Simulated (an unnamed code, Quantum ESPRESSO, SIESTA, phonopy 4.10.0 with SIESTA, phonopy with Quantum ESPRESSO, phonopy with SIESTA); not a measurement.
# Tc (P6_3/mmc): phonons from several programs, part 2 of 2

How far do programs and bases agree on the phonons of Tc (P6_3/mmc)?

Quantum ESPRESSO 7.5; DFT LDA, plane waves, GBRV ultrasoft pseudopotentials (first level; the others are named where they enter).

So far, highest frequency (cm⁻¹): step 5 (from forces to phonons, Quantum ESPRESSO LDA (own cell)) 246.

### 8. Force constants by phonopy, SIESTA LDA DZP (own cell)

phonons.py

```python
import numpy as np
import phonopy

ph = phonopy.load('phonopy_disp.yaml', produce_fc=False, is_nac=False)
f = np.load('forces.npy')
ph.forces = f - f.mean(axis=1, keepdims=True)
ph.produce_force_constants()
ph.symmetrize_force_constants()
ph.run_mesh([2, 2, 2], is_gamma_center=True)
for q, w, x in zip(ph.mesh.qpoints, ph.mesh.weights, ph.mesh.frequencies):
    print('q', np.round(q, 4), 'weight', w, 'THz', np.round(x, 3))
ph.run_mesh([15, 15, 15], is_gamma_center=True)
ph.run_thermal_properties(temperatures=[100, 300], cutoff_frequency=0.05)
for t, F, S, C in zip(*ph.thermal_properties.thermal_properties):
    print(f'T {t:.0f} K  F {F:.3f} kJ/mol  S {S:.3f} J/K/mol  Cv {C:.3f} J/K/mol')
```

The run is started by

```console
> python phonons.py
```

Numbers from this step:

| Item | Value |
| --- | --- |
| highest optical zone-centre mode (no LO-TO term) | 154.6 cm⁻¹ |
| lowest optical zone-centre mode | 143.9 cm⁻¹ |
| lowest mode on the q mesh (acoustic ones at the zone centre apart) | 107.6 cm⁻¹ |

No LO-TO term; unit eigenvectors of the mass-weighted matrix. Modes at Γ:

| mode | frequency (cm⁻¹) |
| --- | --- |
| 1 | 0.0 |
| 2 | 0.0 |
| 3 | 0.0 |
| 4 | 143.9 |
| 5 | 143.9 |
| 6 | 154.6 |

Displacements in mode 4 (143.9 cm⁻¹), the largest set to 1:
```
Tc1 -1.00 -0.08  0.00
Tc2  1.00  0.08  0.00
```

Displacements in mode 6 (154.6 cm⁻¹), the largest set to 1:
```
Tc1  0.00  0.00 -1.00
Tc2  0.00  0.00  1.00
```

Frequencies (cm⁻¹) at each irreducible wavevector; negative means imaginary. Frequencies by wavevector:

```csv
q (fractions),star,mode 1,mode 2,mode 3,mode 4,mode 5,mode 6
0 0 0,1,0,0,0,143.9,143.9,154.6
-0.5 0 0,3,134.9,141.6,175.3,227.1,265.7,266.8
0 0 -0.5,1,107.6,107.6,107.6,107.6,226.9,226.9
-0.5 0 -0.5,3,141.3,141.3,156.3,156.3,254.8,254.8
```

Phonopy, no LO-TO term. The phonon branches at the labelled points (cm⁻¹):

```csv
point,branch 1,branch 2,branch 3,branch 4,branch 5,branch 6
Γ,0,0,0,144,144,155
halfway,92,99,161,183,196,218
M,135,142,175,227,266,267
halfway,157,174,198,219,256,257
K,194,194,222,230,230,238
halfway,109,124,172,199,202,227
Γ,0,0,0,144,144,155
halfway,60,60,135,135,152,200
A,108,108,108,108,227,227
halfway,134,134,161,161,219,219
L,141,141,156,156,255,255
halfway,128,128,184,184,247,247
H,120,120,213,213,232,232
halfway,141,141,165,165,222,222
A,108,108,108,108,227,227
jump to L,141,141,156,156,255,255
halfway,128,145,169,195,260,263
M,135,142,175,227,266,267
jump to H,120,120,213,213,232,232
halfway,158,158,216,228,234,234
K,194,194,222,230,230,238
```

The highest mode goes from 246 cm⁻¹ in the first level to 267 cm⁻¹, in a cell 1.3 % larger.

### 9. Side by side: Quantum ESPRESSO LDA GBRV ultrasoft 40 (own cell) and SIESTA LDA DZP (own cell)

Modes are matched by rank at each shared wavevector, so modes of unlike symmetry can be paired where their order differs.

Worked out from the results:

| Quantity | Value |
| --- | --- |
| root-mean-square difference | 14.85 cm⁻¹ |
| largest difference | 30.62 cm⁻¹ |
| root-mean-square difference on the path | 14.8 cm⁻¹ |
| largest difference on the path | 30.8 cm⁻¹ |

The 12 of 21 modes that differ most. Frequencies side by side:

| q (reciprocal lattice) | mode | Quantum ESPRESSO LDA GBRV ultrasoft 40 (own cell) (cm⁻¹) | SIESTA LDA DZP (own cell) (cm⁻¹) |
| --- | --- | --- | --- |
| 0 0 0 | 4 | 113.3 | 143.9 |
| 0 0 0 | 6 | 140.9 | 154.6 |
| -0.5 0 0 | 3 | 163.1 | 175.3 |
| -0.5 0 0 | 4 | 209 | 227.1 |
| -0.5 0 0 | 5 | 243.3 | 265.7 |
| -0.5 0 0 | 6 | 246.1 | 266.8 |
| 0 0 -0.5 | 5 | 217.4 | 226.9 |
| 0 0 -0.5 | 6 | 217.4 | 226.9 |
| -0.5 0 -0.5 | 1 | 132.5 | 141.3 |
| -0.5 0 -0.5 | 2 | 132.5 | 141.3 |
| -0.5 0 -0.5 | 5 | 227.1 | 254.8 |
| -0.5 0 -0.5 | 6 | 227.1 | 254.8 |

Lines: Quantum ESPRESSO LDA GBRV ultrasoft 40 (own cell). The phonon branches at the labelled points (cm⁻¹):

```csv
point,branch 1,branch 2,branch 3,branch 4,branch 5,branch 6
Γ,0,0,0,113,141,141
halfway,89,95,154,168,169,204
M,127,138,163,209,243,246
halfway,148,166,183,202,236,237
K,181,181,207,213,213,218
halfway,105,118,163,177,183,211
Γ,0,0,0,113,141,141
halfway,59,59,132,132,149,177
A,105,105,105,105,217,217
halfway,129,129,154,154,200,200
L,132,132,148,148,227,227
halfway,122,122,170,170,221,221
H,114,114,194,194,208,208
halfway,136,136,156,156,201,201
A,105,105,105,105,217,217
L,132,132,148,148,227,227
halfway,121,141,158,180,236,237
M,127,138,163,209,243,246
H,114,114,194,194,208,208
halfway,149,149,200,208,212,212
K,181,181,207,213,213,218
```

The same for SIESTA LDA DZP (own cell):

```
point  branch 1  branch 2  branch 3  branch 4  branch 5  branch 6
    Γ         0         0         0       144       144       155
    M       135       142       175       227       266       267
    K       194       194       222       230       230       238
    Γ         0         0         0       144       144       155
    A       108       108       108       108       227       227
    L       141       141       156       156       255       255
    H       120       120       213       213       232       232
    A       108       108       108       108       227       227
    L       141       141       156       156       255       255
    M       135       142       175       227       266       267
    H       120       120       213       213       232       232
    K       194       194       222       230       230       238
```

Differences on the mesh leave out the acoustic modes at Γ and count each listed wavevector once.

The largest difference on the solved modes is 30.6 cm⁻¹, 12 % of the first level's highest frequency, between 113 and 144 cm⁻¹ as paired by rank.

### 10. The ladder

Results are set side by side.

No LO-TO term in any row. Ladder, by row:

```csv
level,volume (Å³/atom),highest (cm⁻¹),mean of the real modes (cm⁻¹),"deepest imaginary point, path included (cm⁻¹; 0: none)",zero-point energy (eV/cell),supercell
Quantum ESPRESSO LDA GBRV ultrasoft 40 (own cell),13.75,246.1,166.6,0,0.06198,2x2x2
SIESTA LDA DZP (own cell),13.93,267.1,179.6,0,0.06679,2x2x2
```

The highest mode spans 246.1 to 267.1 cm⁻¹ over the rows.

### 11. Summary of results

- space group after relaxation: P6_3/mmc
- highest optical zone-centre mode (no LO-TO term) (first level): 140.9 cm⁻¹
- lowest mode on the q mesh (acoustic ones at the zone centre apart) (first level): 104.9 cm⁻¹
- highest frequency, Quantum ESPRESSO LDA GBRV ultrasoft 40 (own cell): 246.1 cm⁻¹
- highest frequency, SIESTA LDA DZP (own cell): 267.1 cm⁻¹

In words: Each in its own relaxed cell, SIESTA LDA DZP misses Quantum ESPRESSO LDA GBRV ultrasoft 40 by 6.0 % of its highest frequency (root mean square). With Quantum ESPRESSO LDA, Tc is stable on the wavevectors solved, and its spectrum reaches 246 cm⁻¹. Where modes are paired by rank, a crossing of modes can hide larger changes than these shares show. These are harmonic frequencies at zero temperature: anharmonic shifts and linewidths and thermal expansion are left out. In a metal the frequencies hang on the k mesh and the smearing, most of all near Kohn anomalies. The q mesh stands for a supercell only 5.4 Å across, so branches between the solved wavevectors are rough. The electrons are smeared by 0.1 eV in the forces, which acts like an electron temperature; in a metal or semimetal, modes can move by several per cent with it and with the k mesh.

Source: calculation with phonopy 4.10.0 with SIESTA.

Wall times in the study that this comes from, which may hold more runs than are used here (LDA, Tc), all on 4 threads of Intel Xeon at 2.70GHz, shared host:

| program | run | atoms | k-mesh | cutoff | basis | supercell | wall time |
| --- | --- | --- | --- | --- | --- | --- | --- |
| unnamed code | SCF | 2 | 9×9×4 | 500 eV | – | – | 1.2 s |

[Host names and launcher messages were left out of these logs when they were recorded.]

[Logs are printed without paths, hosts, clocks, repeated set-up lines and the standing remarks that a program may print on its own settings, such as how far it seeks lower states.]

[Hosts, paths, dates, database ids (printed as entryN), source tags and the programs' standing remarks are cut or masked in the printed files.]
